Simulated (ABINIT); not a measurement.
# SnS2 (P6_3mc): G0W0 with ABINIT, start to end

Wanted: ground state, empty states, screening and self-energy for SnS2 (P6_3mc).

Program: ABINIT 10.8.3. Level of theory: PBEsol and many-body steps on it, plane waves. Results are calculated unless marked as measured.

## (1) Starting point

The structure is hexagonal, space group P6_3mc (No. 186). Conventional cell: a = 3.676 Å, b = 3.676 Å, c = 12.339 Å, α = 90.00°, β = 90.00°, γ = 120.00°. Nearest to Sn lie 6 S at 2.58 Å. Nearest to S lie 3 Sn at 2.58 Å. Nearest to S lie 3 Sn at 2.58 Å. Farther neighbours and most contacts between anions are not listed.

The cell and positions are those that the Materials Project relaxed with its own functionals (PBE, PBE+U or r2SCAN), kept fixed. This is not the form that SnS2 usually takes at ambient conditions.

## (2) Ground state

This step: ABINIT 10.8.3; DFT, PBEsol, plane waves, norm-conserving pseudopotentials.

The ground-state density comes first.

The input, run.abi:

```
acell 3*1.0 Angstrom
rprim 
  3.675846880480 -0.000000000020 0.000000000000
  -1.837923440222 3.183376778928 0.000000000000
  0.000000000000 0.000000000000 12.338948620000
ntypat 2
znucl 50 16
natom 6
typat 1 1 2 2 2 2
xred 
  0.333333333333 0.666666666667 0.625000000000
  0.666666666667 0.333333333333 0.125000000000
  0.666666666667 0.333333333333 0.743404120000
  0.333333333333 0.666666666667 0.243404120000
  0.000000000000 0.000000000000 0.006587810000
  0.000000000000 0.000000000000 0.506587810000
pp_dirpath "pseudos"
pseudos "Sn.upf, S.upf"
ecut 38
ngkpt 6 6 2
nshiftk 1
shiftk 0 0 0
kptopt 1
chksymbreak 0
nband 41
occopt 1
tolvrs 1e-08
nstep 60
prtwf 0
indata_prefix "in"
outdata_prefix "out"
tmpdata_prefix "tmp"
```

Command:

```sh
$ OMP_NUM_THREADS=1 mpirun -n 4 abinit run.abi > log
```

Numbers of over 12 decimals in the logs are rounded to 6 here.

The program printed:

```text
.Version 10.8.3 of ABINIT. v10.8.2 released Aug 2026.

 Symmetries : space group P6_3 m c (#186); Bravais hP (primitive hexag.)
================================================================================
 Values of the parameters that define the memory need of the present run
     intxc =       0    ionmov =       0      iscf =       7    lmnmax =       6
     lnmax =       6     mgfft =     135  mpssoang =       3    mqgrid =    6471
     natom =       6  nloc_mem =       1    nspden =       1   nspinor =       1
    nsppol =       1      nsym =      12    n1xccc =    2501    ntypat =       2
    occopt =       1   xclevel =       2
-    mband =          41        mffmem =           1         mkmem =           4
       mpw =       10932          nfft =      216000          nkpt =          14
================================================================================
  Rough estimation (10% accuracy) of disk space for files :
================================================================================

--------------------------------------------------------------------------------
------------- Echo of variables that govern the present computation ------------
--------------------------------------------------------------------------------
 -outvars: echo values of preprocessed input variables --------
            acell      1.8897261259E+00  1.8897261259E+00  1.8897261259E+00 Bohr

      chksymbreak           0
             ecut      3.80000000E+01 Hartree
-          fftalg         312

              ixc     -116133
              kpt      0.00000000E+00  0.00000000E+00  0.00000000E+00
                       1.66666667E-01  0.00000000E+00  0.00000000E+00
                       3.33333333E-01  0.00000000E+00  0.00000000E+00
                       5.00000000E-01  0.00000000E+00  0.00000000E+00
                       1.66666667E-01  1.66666667E-01  0.00000000E+00
                       3.33333333E-01  1.66666667E-01  0.00000000E+00
                       3.33333333E-01  3.33333333E-01  0.00000000E+00
                       0.00000000E+00  0.00000000E+00  5.00000000E-01
                       1.66666667E-01  0.00000000E+00  5.00000000E-01
                       3.33333333E-01  0.00000000E+00  5.00000000E-01
                       5.00000000E-01  0.00000000E+00  5.00000000E-01
[...]
kptrlatt        6    0    0      0    6    0      0    0    2
          kptrlen      4.16780633E+01
P           mkmem           4
            natom           6
            nband          41
            ngfft          40      40     135
             nkpt          14
            nstep          60
             nsym          12
           ntypat           2
              occ      2.000000  2.000000  2.000000  2.000000  2.000000  2.000000
                       2.000000  2.000000  2.000000  2.000000  2.000000  2.000000
                       2.000000  2.000000  2.000000  2.000000  2.000000  2.000000
                       2.000000  2.000000  2.000000  2.000000  2.000000  2.000000
                       2.000000  2.000000  2.000000  2.000000  2.000000  2.000000
                       2.000000  2.000000  2.000000  2.000000  0.000000  0.000000
                       0.000000  0.000000  0.000000  0.000000  0.000000
            prtwf           0
            rprim      3.6758468805E+00 -2.0000000000E-11  0.0000000000E+00
[...]
spgroup         186

           tolvrs      1.00000000E-08

             xred      3.3333333333E-01  6.6666666667E-01  6.2500000000E-01
[...]
znucl       50.00000   16.00000

================================================================================

 chkinp: Checking input parameters for consistency.

================================================================================
== DATASET  1 ==================================================================
-   mpi_nproc: 4, omp_nthreads: 1 (-1 if OMP is not activated)

--- !DatasetInfo
iteration_state: {dtset: 1, }
dimensions: {natom: 6, nkpt: 14, mband: 41, nsppol: 1, nspinor: 1, nspden: 1, mpw: 10932, }
cutoff_energies: {ecut:  38.0, pawecutdg:  -1.0, }
electrons: {nelect:   6.80000000E+01, charge:   0.00000000E+00, occopt:   1.00000000E+00, tsmear:   1.00000000E-02, }

 Real(R)+Recip(G) space primitive vectors, cartesian coordinates (Bohr,Bohr^-1):
 R(1)=  6.9463439  0.0000000  0.0000000  G(1)=  0.1439606  0.0831157  0.0000000
 R(2)= -3.4731719  6.0157103  0.0000000  G(2)=  0.0000000  0.1662314  0.0000000
 R(3)=  0.0000000  0.0000000 23.3172336  G(3)=  0.0000000  0.0000000  0.0428867
 Unit cell volume ucvol=  9.7436172E+02 bohr^3
 Angles (23,13,12)=  9.00000000E+01  9.00000000E+01  1.20000000E+02 degrees

 getcut: wavevector=  0.0000  0.0000  0.0000  ngfft=  40  40 135
         ecut(hartree)=     38.000   => boxcut(ratio)=   2.07096

--- Pseudopotential description ------------------------------------------------
- Sn Generated using ONCVPSP code by D. R. Hamann
- 50.00000  22.00000  180301                  znucl, zion, pspdat
12 -116133 2 -1 1628                          pspcod,pspxc,lmax,lloc,mmax
     nproj     2     2     2
  pspatm : epsatm=   27.40034533
         --- l  ekb(1:nproj) -->
[...]
pspatm: atomic psp has been read  and splines computed

[...]
ETOT 10  -486.99910892956    -4.547E-10 8.072E-05 1.671E-07
 ETOT 11  -486.99910892956     1.478E-12 3.914E-05 2.859E-08
 ETOT 12  -486.99910892961    -4.968E-11 8.026E-05 6.997E-10

 At SCF step   12       vres2   =  7.00E-10 < tolvrs=  1.00E-08 =>converged.

 Cartesian components of stress tensor (hartree/bohr^3)
  sigma(1 1)=  2.00170769E-04  sigma(3 2)=  0.00000000E+00
  sigma(2 2)=  2.00170769E-04  sigma(3 1)=  0.00000000E+00
  sigma(3 3)=  1.68900383E-04  sigma(2 1)= -1.41263610E-15

--- !ResultsGS
iteration_state: {dtset: 1, }
comment   : Summary of ground state results
lattice_vectors:
- [  6.9463439,  -0.0000000,   0.0000000, ]
- [ -3.4731719,   6.0157103,   0.0000000, ]
- [  0.0000000,   0.0000000,  23.3172336, ]
lattice_lengths: [   6.94634,    6.94634,   23.31723, ]
lattice_angles: [ 90.000,  90.000, 120.000, ] # degrees, (23, 13, 12)
lattice_volume:   9.7436172E+02
convergence: {deltae: -4.968E-11, res2:  6.997E-10, residm:  8.026E-05, diffor: null, }
etotal    :  -4.86999109E+02
entropy   :   0.00000000E+00
fermie    :   1.42471324E-01
cartesian_stress_tensor: # hartree/bohr^3
- [  2.00170769E-04,  -1.41263610E-15,   0.00000000E+00, ]
- [ -1.41263610E-15,   2.00170769E-04,   0.00000000E+00, ]
- [  0.00000000E+00,   0.00000000E+00,   1.68900383E-04, ]
pressure_GPa:  -5.5826E+00
xred      :
- [  3.3333E-01,   6.6667E-01,   6.2500E-01, Sn]
- [  6.6667E-01,   3.3333E-01,   1.2500E-01, Sn]
- [  6.6667E-01,   3.3333E-01,   7.4340E-01,  S]
- [  3.3333E-01,   6.6667E-01,   2.4340E-01,  S]
- [  1.8504E-17,   1.1102E-16,   6.5878E-03,  S]
- [  1.8504E-17,   1.1102E-16,   5.0659E-01,  S]
cartesian_forces: # hartree/bohr
- [  4.03786340E-31,  -4.89564919E-30,   4.79234938E-05, ]
- [  4.03786340E-31,   1.74844614E-29,   4.79234938E-05, ]
- [  4.03786340E-31,  -4.89564919E-30,   9.18035366E-04, ]
- [  4.03786340E-31,  -4.89564919E-30,   9.18035366E-04, ]
- [ -2.01893170E-30,   4.89564919E-30,  -9.65958859E-04, ]
- [  4.03786340E-31,  -7.69316302E-30,  -9.65958859E-04, ]
force_length_stats: {min:   4.79234938E-05, max:   9.65958859E-04, mean:   6.43972573E-04, }

 Integrated electronic density in atomic spheres:
 ------------------------------------------------
 Atom  Sphere_radius  Integrated_density
[...]
================================================================================

 ----iterations are completed or convergence reached----

 Mean square residual over all n,k,spin=   40.000E-08; max=  80.262E-06
 reduced coordinates (array xred) for    6 atoms
[...]
0.666666666667      0.333333333333      0.125000000000
       0.666666666667      0.333333333333      0.743404120000
       0.333333333333      0.666666666667      0.243404120000
       0.000000000000      0.000000000000      0.006587810000
       0.000000000000      0.000000000000      0.506587810000
 rms dE/dt=  1.0364E-02; max dE/dt=  2.2524E-02; dE/dt below (all hartree)
    1       0.000000000000      0.000000000000     -0.001117375714
    2       0.000000000000     -0.000000000000     -0.001117375714
    3       0.000000000000      0.000000000000     -0.021405977466
    4       0.000000000000      0.000000000000     -0.021405977466
    5       0.000000000000     -0.000000000000      0.022523555930
    6       0.000000000000      0.000000000000      0.022523555930

 cartesian coordinates (angstrom) at end:
    1      1.2e-11     2.122251     7.711843
    2      1.837923     1.061126     1.542369
    3      1.837923     1.061126     9.172825
    4      1.2e-11     2.122251     3.003351
[...]
cartesian forces (hartree/bohr) at end:
[...]
frms,max,avg= 4.4449248E-04 9.6595886E-04   0.000E+00  0.000E+00 -2.898E-09 h/b

 cartesian forces (eV/Angstrom) at end:
[...]
2      0.000000     0.000000     0.00246433
    3      0.000000    -0.000000     0.047207
    4      0.000000    -0.000000     0.047207
    5     -0.000000     0.000000    -0.049672
    6      0.000000    -0.000000    -0.049672
 frms,max,avg= 2.2856723E-02 4.9671602E-02   0.000E+00  0.000E+00 -1.490E-07 e/A
 length scales=  1.889726125908  1.889726125908  1.889726125908 bohr
              =  1.000000000000  1.000000000000  1.000000000000 angstroms
 prteigrs : about to open file out_EIG
 Fermi (or HOMO) energy (hartree) =   0.14247   Average Vxc (hartree)=  -0.35461
 Eigenvalues (hartree) for nkpt=  14  k points:
 kpt#   1, nband= 41, wtk=  0.01389, kpt=  0.0000  0.0000  0.0000 (reduced coord)
  -4.58469   -4.58468   -2.96102   -2.96102   -2.96102   -2.96102   -2.96100   -2.96099
  -0.62017   -0.62017   -0.62016   -0.62016   -0.61874   -0.61868   -0.61771   -0.61771
  -0.61768   -0.61768   -0.35569   -0.35218   -0.29112   -0.28326   -0.05120   -0.02494
   0.08691    0.12048    0.12048    0.12277    0.12277    0.13449    0.13449    0.13720
   0.13720    0.14085    0.21281    0.24876    0.27441    0.27743    0.33553    0.33668
   0.33831
 prteigrs : prtvol=0 or 1, do not print more k-points.

--- !EnergyTerms
iteration_state     : {dtset: 1, }
comment             : Components of total free energy in Hartree
kinetic             :  1.69557341751942E+02
hartree             :  2.11718906581211E+02
xc                  : -6.62548983737083E+01
Ewald energy        : -2.09776794022046E+02
psp_core            :  6.25830581646018E+00
local_psp           : -5.91935211019852E+02
non_local_psp       : -6.56675966361801E+00
total_energy        : -4.86999108929612E+02
total_energy_eV     : -1.32519208545322E+04
band_energy         : -6.73226201959016E+01

 Cartesian components of stress tensor (hartree/bohr^3)
  sigma(1 1)=  2.00170769E-04  sigma(3 2)=  0.00000000E+00
  sigma(2 2)=  2.00170769E-04  sigma(3 1)=  0.00000000E+00
  sigma(3 3)=  1.68900383E-04  sigma(2 1)= -1.41263610E-15

-Cartesian components of stress tensor (GPa)         [Pressure= -5.5826E+00 GPa]
- sigma(1 1)=  5.88922734E+00  sigma(3 2)=  0.00000000E+00
- sigma(2 2)=  5.88922734E+00  sigma(3 1)=  0.00000000E+00
- sigma(3 3)=  4.96922082E+00  sigma(2 1)= -4.15611890E-11

== END DATASET(S) ==============================================================
================================================================================

 -outvars: echo values of variables after computation  --------
           etotal     -4.8699910893E+02
            nband          41
             nkpt          14
          spgroup         186
 [... the other variables as echoed above ...]

 Calculation completed.
```

It took 89 s on 4 MPI ranks of Arm Neoverse V1, shared host; peak memory 0.53 GiB.

This step gave:

```
total energy               : -13251.9209 eV
gap                        : 1.332 eV
k of the valence top       : 0.1667, 0.1667, 0
k of the conduction bottom : 0.5, 0, 0
least direct gap           : 1.545 eV
pressure                   : -5.583 GPa
```

The gap is indirect, with the least direct gap 0.21 eV higher.

The cutoff was set for levels, not for stress, so the pressure can be off by some GPa.

(Part 1 of 3 ends here.)

[Paths, hosts, dates, memory and timing lines, banners, echoed tables and standing remarks are left out of the program output.]

[Logs are printed without paths, hosts, clocks, repeated set-up lines and the standing remarks that a program may print on its own settings, such as how far it seeks lower states.]

[Runs of the session that timed out or met a known fault of the program may be left out.]

[Hosts, paths, dates, database ids (printed as entryN), source tags and the programs' standing remarks are cut or masked in the printed files.]

[G0W0 gaps are taken among the corrected bands and points alone; a level outside them can change the order at an edge.]

[Where the unnamed code stands beside ABINIT at settings called matched, ABINIT's density can come from a denser mesh and the files from another edition; pairs whose starting gaps differed by over 0.03 eV were left out, so agreement reads better than it is.]
